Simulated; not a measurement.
# Quasi-harmonic thermodynamics of TiCo (Pm-3m), part 2 of 3

How much does TiCo expand with temperature? The starting cell is a computed one from a database.

DFT PBE, scalar-relativistic, plane waves, PAW.

So far. Step 2 (A first coarse run): The start is under -1.9 GPa at this level and looks like a metal on this mesh.

## 4. Tight relaxation

The relaxation is repeated with tighter thresholds on force and stress, since phonons are sensitive to what is left; a change of mesh or smearing in the input moves the cell too.

Contents of input.yaml:

```yaml
crystal:
  lattice:
    - [2.9855863544, 0.0, 0.0]
    - [0.0, 2.9855863544, 0.0]
    - [0.0, 0.0, 2.9855863544]
  atoms:
    - { symbol: Ti, position: [0.0, 0.0, 0.0] }
    - { symbol: Co, position: [0.5, 0.5, 0.5], spin: 1.09 }
kpoints:
  mp_grid: { grid: [16, 16, 16] }
hamiltonian:
  xc: pbe
scf:
  occupations: { method: gaussian, width: 0.15 }
  lower_state_search: "off"
output:
  forces: true
  stress: true
  eigenvalues: true
  populations: true
magnetization:
  spin_polarized: true
relax:
  adjacent_minimum: "off"
  f_tol: 0.001
  max_steps: 60
  cell: { stress_tol: 0.01 }
```

Run with:

```
> dft run input.yaml --threads 4 --pin off --max-ram 8192MiB --backend cpu --events-out ev --progress --plain --runs-dir out
```

Numbers of over 12 decimals in the logs are rounded to 6 here.

Log:

```text
[...]
Crystal: 2 atoms, lattice volume = 26.613 Å³
Basis set: ecut = 420 eV, 485 PW (Γ), exchange–correlation on 40×40×40 points (8 copies of the dense FFT grid, shifted against one another)
Bands: 20, of which v1, the nominal top of the filled ones, is band 15 counted from 1 (14 counted from 0)
Symmetry: 48 space group operations
[...]
cell:  # Å, volume = 26.6095 Å³
    - [2.985466, 0, 0]
    - [0, 2.985466, 0]
    - [0, 0, 2.985466]
  atoms:
    - { symbol: Ti, position: [0, 0, 0] }
    - { symbol: Co, position: [0.5, 0.5, 0.5] }
--- Löwdin populations: 2 sites ---
  site symbol       q [e]    m [muB]
     0     Ti     11.8304    -0.0499
     1     Co     16.8091     0.9620
  spilling = 0.012429 (of n_electrons = 29.000000)
[key lines of the parts left out:]
SCF converged after 10 iterations
Magnetization: 0.8700 μB (14.9350 up, 14.0650 down)
Free energy (F): -7626.633423 eV
Fermi energy:    16.657271 eV
P = ⅓ Tr σ = -0.0010 GPa (-0.010 kbar)
```

The job ended after 12 s (4 threads of Arm Neoverse V1, shared host; peak memory 0.46 GiB; 47 s of CPU time).

Little changed from the start: no atom moved by 0.005 Å and no cell edge by 0.1 %.

Numbers from this step:

- magnetization: 0.8700 μB
- absolute magnetization: 1.100 μB
- site moments: -0.03525, 0.9764 μB
- pressure: -0.001030 GPa
- volume per atom: 13.30 Å³/atom

The residual pressure is -0.0010 GPa, small enough for phonons.

## 5. A faulty attempt

This input was changed on purpose, to see how the program answers.

Contents of input.yaml:

```yaml
crystal:
  lattice:
    - [2.9854663225, 0.0, 0.0]
    - [0.0, 2.9854663225, 0.0]
    - [0.0, 0.0, 2.9854663225]
  atoms:
    - { symbol: Ti, position: [0.0, 0.0, 0.0] }
    - { symbol: Co, position: [0.5, 0.5, 0.5], spin: 1.07 }
kpoints:
  mp_grid: { grid: [16, 16, 16] }
hamiltonian:
  xc: pbe
scf:
  occupations: { method: gaussian, width: 0.15 }
  lower_state_search: "off"
  max_iter: 80
output:
  eigenvalues: true
  populations: true
magnetization:
  spin_polarized: true
phonons:
  method: dfpt
  thermal_expansion: {}
```

Log:

```text
Error: invalid value for `phonons.thermal_expansion`: set with method: dfpt but no qmesh, whose force constants give each cell's vibrations; set qmesh ([6, 6, 6], say) or remove thermal_expansion
```

Wall time 0.03 s (4 threads); peak memory 0.031 GiB.

The input was rejected at the start.

The program's message: “Error: invalid value for `phonons.thermal_expansion`: set with method: dfpt but no qmesh, whose force constants give each cell's vibrations; set qmesh ([6, 6, 6], say) or remove thermal_expansion”

The fault put into the input: thermal expansion with neither a supercell nor a q mesh.

## 6. Phonons on strained cells

The study relaxes the crystal at several strains, solves the phonons on some of them and minimises the free energy at each temperature (static energy, vibrations, the electrons in a metal, and PV under a set pressure); the q-mesh sets how far the force constants reach.

input.yaml: that of step 5 with these lines changed.

```diff
@@ -15,3 +15,2 @@
   lower_state_search: "off"
-  max_iter: 80
 output:
@@ -23,2 +22,4 @@
   method: dfpt
+  qmesh: [2, 2, 2]
+  temperatures: { t_max: 900.0, t_step: 50 }
   thermal_expansion: {}
```

Log:

```text
[...]
Crystal: 2 atoms, lattice volume = 26.609 Å³
Basis set: ecut = 487.2 eV, 619 PW (Γ), exchange–correlation on 48×48×48 points (8 copies of the dense FFT grid, shifted against one another)
Bands: 20, of which v1, the nominal top of the filled ones, is band 15 counted from 1 (14 counted from 0)
Symmetry: 48 space group operations
[...]
k-points: 165 of 4096
[...]
Starting moments: Σ|m| = 1.07 μB on 1 of 2 sites
[...]
SCF iter   1: F=—  HF=-7627.783636 eV  |F-HF|=—  |Δ(HF+E_count)|=         —  Δρ=1.43e-1 (↑6.47e-2 ↓1.43e-1)  dr2=1.21e1  dr2_m=6.73e-1  M=0.318 μB ∫|m|=0.455 μB  β_m=0.30  ethr=3.10e-3  ⟨swp⟩=3.8  Hψ=24378  notcnv=0
[...]
SCF iter  28: F=-7626.636429 eV  HF=-7626.636429 eV  |F-HF|=9.09e-13  |Δ(HF+E_count)|=  9.09e-13  Δρ=1.78e-8 (↑5.00e-9 ↓1.78e-8)  dr2=4.38e-14  dr2_m=2.30e-14  M=0.870 μB ∫|m|=1.097 μB  ethr=1.00e-12  ⟨swp⟩=3.0  Hψ=20987  notcnv=0
SCF 1 converged in 28 iterations: F = -7626.636429 eV  dr2 = 4.38e-14
[...]
relax step   1: F+E_penalty+E_count = -7626.63642900 eV  Δ(F+E_penalty+E_count) = +0.000e0 eV  max|allowed force component| = 5.706e-29 eV/Å  Δτ_max = 0.0000 Å  (28 SCF iters, accepted)
SCF converged after 28 iterations
Magnetization: 0.8703 μB (14.9351 up, 14.0649 down)
Absolute magnetization: 1.1010 μB (∫|ρ↑−ρ↓|, with the PAW one-centre terms)
[...]
Per-site moments (μB) at R_I (Å): [(-0.035482, 1.066514), (0.977174, 1.066514)]
Free energy (F): -7626.636429 eV
[...]
Internal energy: -7626.618851 eV  (E = F + TS)
E sigma→0 (E₀):  -7626.627640 eV
Entropy (-TS):   -0.017578 eV (-8.789 meV/atom)
Fermi energy:    16.656329 eV
[...]
--- Stress (GPa, compression-positive) ---
       -0.010814      -0.000000      -0.000000
        0.000000      -0.010814       0.000000
        0.000000      -0.000000      -0.010814
  P = ⅓ Tr σ = -0.0108 GPa (-0.108 kbar)
--- Band table (eV; the first three rows and the last of 330) ---
  k-point 0 ↑: bands = [... 11 lower, 14.7758, 14.7758, 14.7758, 17.1477, 17.1477, 19.3508, 19.3508, 19.3508, ... 1 higher]
  k-point 1 ↑: bands = [... 11 lower, 14.7698, 14.7698, 14.7881, 17.1143, 17.1617, 19.2430, 19.2430, 19.3353, ... 1 higher]
  k-point 2 ↑: bands = [... 11 lower, 14.7533, 14.7533, 14.8237, 17.0162, 17.1944, 18.9601, 18.9601, 19.2911, ... 1 higher]
  k-point 164 ↓: bands = [... 11 lower, 14.5475, 14.5475, 14.5475, 16.7374, 16.7374, 19.8073, 19.8073, 23.7952, ... 1 higher]
── thermal expansion: 3 new cells, 3 in all ──
thermal expansion: relaxation of cell 2
thermal expansion: relaxation of cell 3
── thermal expansion: 2 new cells, 5 in all ──
thermal expansion: relaxation of cell 4
thermal expansion: electrons of cell 4
thermal expansion: phonons of cell 4
WARN: thermal expansion, phonons of cell 4: eigensolver did not converge (k=9): 1 band(s) unlocked after 20 sweeps at ethr=1.00e-12 eV (lowest unlocked band 19, counted from 0; max residual 2.16e-6 eV among the unlocked bands, 2.16e-6 eV over every band)
thermal expansion: relaxation of cell 5
thermal expansion: electrons of cell 1
thermal expansion: electrons of cell 2
thermal expansion: electrons of cell 3
thermal expansion: electrons of cell 5
thermal expansion: phonons of cell 5
[...]
── thermal expansion: 5 new cells, 10 in all ──
thermal expansion: relaxation of cell 6
thermal expansion: relaxation of cell 7
thermal expansion: relaxation of cell 8
thermal expansion: relaxation of cell 9
thermal expansion: relaxation of cell 10
thermal expansion: electrons of cell 6
thermal expansion: electrons of cell 7
thermal expansion: electrons of cell 8
thermal expansion: electrons of cell 9
thermal expansion: electrons of cell 10
thermal expansion: phonons of cell 6
[...]
thermal expansion: phonons of cell 7
[...]
WARN: thermal expansion: eigensolver_not_converged in the phonons of 4 cells: 4, 5, 6, 7
--- Relaxed structure (1 steps of the walk, 1 accepted, 0 SCFs on fresh bases) ---
  F+E_penalty+E_count = -7626.63642900 eV   max|allowed force component| = 5.706e-29 eV/Å
  atoms:
    - { symbol: Ti, position: [0.0, 0.0, 0.0] }
    - { symbol: Co, position: [0.5, 0.5, 0.5] }
--- Thermal expansion: 10 cells in 3 rounds, 0 GPa ---
  no lower state was looked for at cell 4: scf.lower_state_search: off
  without vibrations: a 2.98593, b 2.98593, c 2.98593 Å, V 26.6220 Å³, B 167.95 GPa
  at 0 K: a 2.98959, b 2.98959, c 2.98959 Å, V 26.7199 Å³, B 164.93 GPa
  zero-point expansion: a +0.122, b +0.122, c +0.122, V +0.368 %
      T/K        a/Å        b/Å        c/Å       V/Å³ | expansion of a, b, c, V (1e-6/K)   | that of V in the mean from 25 °C | C_P, C_V (J/mol K of the cell) | B_T, B_S (GPa)
     0.00    2.98959    2.98959    2.98959    26.7199 |    0.00    0.00    0.00    0.00 |   14.99 |     0.000     0.000 |   164.93   164.93
   100.00    2.99005    2.99005    2.99005    26.7322 |    4.32    4.32    4.32   12.96 |   20.25 |    27.963    27.919 |   164.07   164.33
   200.00    2.99184    2.99184    2.99184    26.7802 |    7.05    7.05    7.05   21.16 |   22.65 |    43.235    43.002 |   161.45   162.33
   298.15    2.99406    2.99406    2.99406    26.8399 |    7.94    7.94    7.94   23.82 |       - |    47.822    47.388 |   158.48   159.93
   350.00    2.99531    2.99531    2.99531    26.8737 |    8.22    8.22    8.22   24.65 |   24.27 |    49.128    48.588 |   156.86   158.61
   450.00    2.99784    2.99784    2.99784    26.9417 |    8.61    8.61    8.61   25.84 |   24.97 |    50.854    50.104 |   153.73   156.03
   550.00    3.00047    3.00047    3.00047    27.0127 |    8.94    8.94    8.94   26.81 |   25.57 |    52.121    51.152 |   150.62   153.47
   650.00    3.00320    3.00320    3.00320    27.0864 |    9.24    9.24    9.24   27.72 |   26.11 |    53.203    52.001 |   147.54   150.95
   750.00    3.00602    3.00602    3.00602    27.1629 |    9.54    9.54    9.54   28.63 |   26.63 |    54.203    52.750 |   144.49   148.47
   850.00    3.00894    3.00894    3.00894    27.2420 |    9.86    9.86    9.86   29.58 |   27.15 |    55.162    53.436 |   141.48   146.05
   900.00    3.01043    3.01043    3.01043    27.2827 |   10.02   10.02   10.02   30.07 |   27.41 |    55.633    53.761 |   139.98   144.86
  the static fit leaves 0.002 meV an atom of the energies and, of the stresses, 0.000 GPa of each cell's largest along a strain (root mean squares over the cells), whose Pulay part it has at -0.078 GPa
  vibrations' free energy: its fit passes through its cells
  the electrons' free energy at temperature is in it; its fit leaves 0.0178 meV an atom at the most
  free energies summed between the sampled wave vectors
  estimated error of the fitted expansion in any direction: up to 0.036e-6/K, at 900 K, with few degrees of freedom (an estimate, not a bound: it was exceeded on models of known expansion)
  by sums over the sampled wave vectors an expansion of the volume parts by up to 1.20e-6/K
  by a static energy of one degree less an expansion of the volume parts by up to 0.03e-6/K
  eigensolver_not_converged in the phonons of 4 cells: 4, 5, 6, 7
--- Löwdin populations: 2 sites ---
  site symbol       q [e]    m [muB]
     0     Ti     11.8305    -0.0503
     1     Co     16.8091     0.9628
  spilling = 0.012429 (of n_electrons = 29.000000)
```

The job ended after 25 min (4 threads; peak memory 2.6 GiB).

Numbers from this step:

* magnetization: 0.8703 μB
* absolute magnetization: 1.101 μB
* site moments: -0.03548, 0.9772 μB
* pressure: -0.01081 GPa
* volume expansion coefficient at 298 K: 23.82 1e-6/K
* C_P at 298 K: 23.91 J/mol-atom/K
* entropy at 298 K: 29.36 J/mol-atom/K
* isothermal bulk modulus at 298 K: 158.5 GPa
* Grüneisen parameter at 298 K: 1.288
* volume at 298 K: 13.42 Å³/atom
* principal linear expansion coefficients at 298 K: 7.941, 7.941, 7.941 1e-6/K

Strained cells of the study; zero-point energy where phonons were solved; the pressures are stresses at a fixed cutoff and can carry an offset from the finite basis. Expansion cells, by row:

```tsv
cell	|a| (Å)	|b| (Å)	|c| (Å)	V (Å³/atom)	E - E_lowest (meV/atom)	pressure, compression positive (GPa)	gap (eV)	zero-point energy (meV/atom)
1	2.985	2.985	2.985	13.3	0	-0.088	-	-
2	3.009	3.009	3.009	13.63	3.895	-3.866	-	-
3	2.962	2.962	2.962	12.99	3.982	4.067	-	-
4	2.986	2.986	2.986	13.31	0.001	-0.11	-	36.25
5	3.001	3.001	3.001	13.51	1.568	-2.517	-	35.48
6	3.007	3.007	3.007	13.6	3.273	-3.562	-	35.13
7	3.018	3.018	3.018	13.75	7.268	-5.173	-	34.55
8	2.956	2.956	2.956	12.91	6.211	5.15	-	-
9	2.971	2.971	2.971	13.11	1.517	2.445	-	-
10	3.035	3.035	3.035	13.97	16.1	-7.448	-	-
```

Quasi-harmonic; a, b, c are the run's own cell vectors. Expansion, by row:

```tsv
T (K)	a (Å)	b (Å)	c (Å)	alpha (deg)	beta (deg)	gamma (deg)	cell volume (Å³/cell)	alpha_a (1e-6/K)	alpha_b (1e-6/K)	alpha_c (1e-6/K)	alpha_V (1e-6/K)	C_P (J/mol-atom/K)	C_V (J/mol-atom/K)	S (J/mol-atom/K)	B_T (GPa)	B_S (GPa)	Grueneisen	extrapolation	fit error (1e-6/K)
0	2.99	2.99	2.99	90	90	90	26.72	0	0	0	0	0	0	0	164.9	164.9	-	0	0
50	2.99	2.99	2.99	90	90	90	26.72	1.14	1.14	1.14	3.43	4.317	4.316	1.411	164.8	164.9	1.053	0	0
100	2.99	2.99	2.99	90	90	90	26.73	4.32	4.32	4.32	12.96	13.98	13.96	7.605	164.1	164.3	1.226	0	0
150	2.991	2.991	2.991	90	90	90	26.75	6.12	6.12	6.12	18.37	19.08	19.01	14.36	162.9	163.4	1.268	0	0
200	2.992	2.992	2.992	90	90	90	26.78	7.05	7.05	7.05	21.16	21.62	21.5	20.24	161.4	162.3	1.282	0	0.01
250	2.993	2.993	2.993	90	90	90	26.81	7.6	7.6	7.6	22.79	23.04	22.87	25.23	160	161.1	1.286	0	0.01
298.1	2.994	2.994	2.994	90	90	90	26.84	7.94	7.94	7.94	23.82	23.91	23.69	29.36	158.5	159.9	1.288	0	0.01
300	2.994	2.994	2.994	90	90	90	26.84	7.95	7.95	7.95	23.86	23.94	23.72	29.51	158.4	159.9	1.288	0	0.01
350	2.995	2.995	2.995	90	90	90	26.87	8.22	8.22	8.22	24.65	24.56	24.29	33.25	156.9	158.6	1.288	0	0.01
400	2.997	2.997	2.997	90	90	90	26.91	8.43	8.43	8.43	25.29	25.04	24.72	36.56	155.3	157.3	1.287	0	0.01
450	2.998	2.998	2.998	90	90	90	26.94	8.61	8.61	8.61	25.84	25.43	25.05	39.54	153.7	156	1.286	0	0.01
500	2.999	2.999	2.999	90	90	90	26.98	8.78	8.78	8.78	26.34	25.76	25.33	42.23	152.2	154.8	1.285	0	0.01
550	3	3	3	90	90	90	27.01	8.94	8.94	8.94	26.81	26.06	25.58	44.7	150.6	153.5	1.284	0	0.01
600	3.002	3.002	3.002	90	90	90	27.05	9.09	9.09	9.09	27.27	26.34	25.8	46.98	149.1	152.2	1.283	0	0.01
650	3.003	3.003	3.003	90	90	90	27.09	9.24	9.24	9.24	27.72	26.6	26	49.1	147.5	150.9	1.283	0	0.01
700	3.005	3.005	3.005	90	90	90	27.12	9.39	9.39	9.39	28.17	26.86	26.19	51.08	146	149.7	1.283	0	0.01
750	3.006	3.006	3.006	90	90	90	27.16	9.54	9.54	9.54	28.63	27.1	26.38	52.94	144.5	148.5	1.283	0	0.01
800	3.007	3.007	3.007	90	90	90	27.2	9.7	9.7	9.7	29.1	27.34	26.55	54.7	143	147.3	1.284	0	0.02
850	3.009	3.009	3.009	90	90	90	27.24	9.86	9.86	9.86	29.58	27.58	26.72	56.37	141.5	146.1	1.285	0	0.03
900	3.01	3.01	3.01	90	90	90	27.28	10.02	10.02	10.02	30.07	27.82	26.88	57.95	140	144.9	1.286	0	0.04
```

The expansion coefficient by temperature; values in 1e-6/K:

```tsv
temperature (K)	volume	principal 1
0	0	0
50	3.43	1.14
100	13.0	4.32
150	18.4	6.12
200	21.2	7.05
250	22.8	7.6
298	23.8	7.94
300	23.9	7.95
350	24.6	8.22
400	25.3	8.43
450	25.8	8.61
500	26.3	8.78
550	26.8	8.94
600	27.3	9.09
650	27.7	9.24
700	28.2	9.39
750	28.6	9.54
800	29.1	9.7
850	29.6	9.86
900	30.1	10.0
```

At 298 K the volume expansion is 23.8 × 10⁻⁶/K and B_T is 158 GPa. The q-mesh is coarse, so this is a first estimate. The program raised the cutoff to 487.2 eV by itself: with no cutoff typed, the study takes about 1.16 times the default for its relaxations and scales it with the volume for the phonons.

(Continued in part 3 of 3.)

[Logs are printed without paths, hosts, clocks, repeated set-up lines and the standing remarks that a program may print on its own settings, such as how far it seeks lower states.]

[Hosts, paths, dates, database ids (printed as entryN), source tags and the programs' standing remarks are cut or masked in the printed files.]

[A step with changed settings may run another functional than the one named; its input shows which.]

[Pressures of single members of a volume series are the stress at the run's cutoff; with an incomplete basis they can lie off −dE/dV of the same runs, and they are not shown converged.]
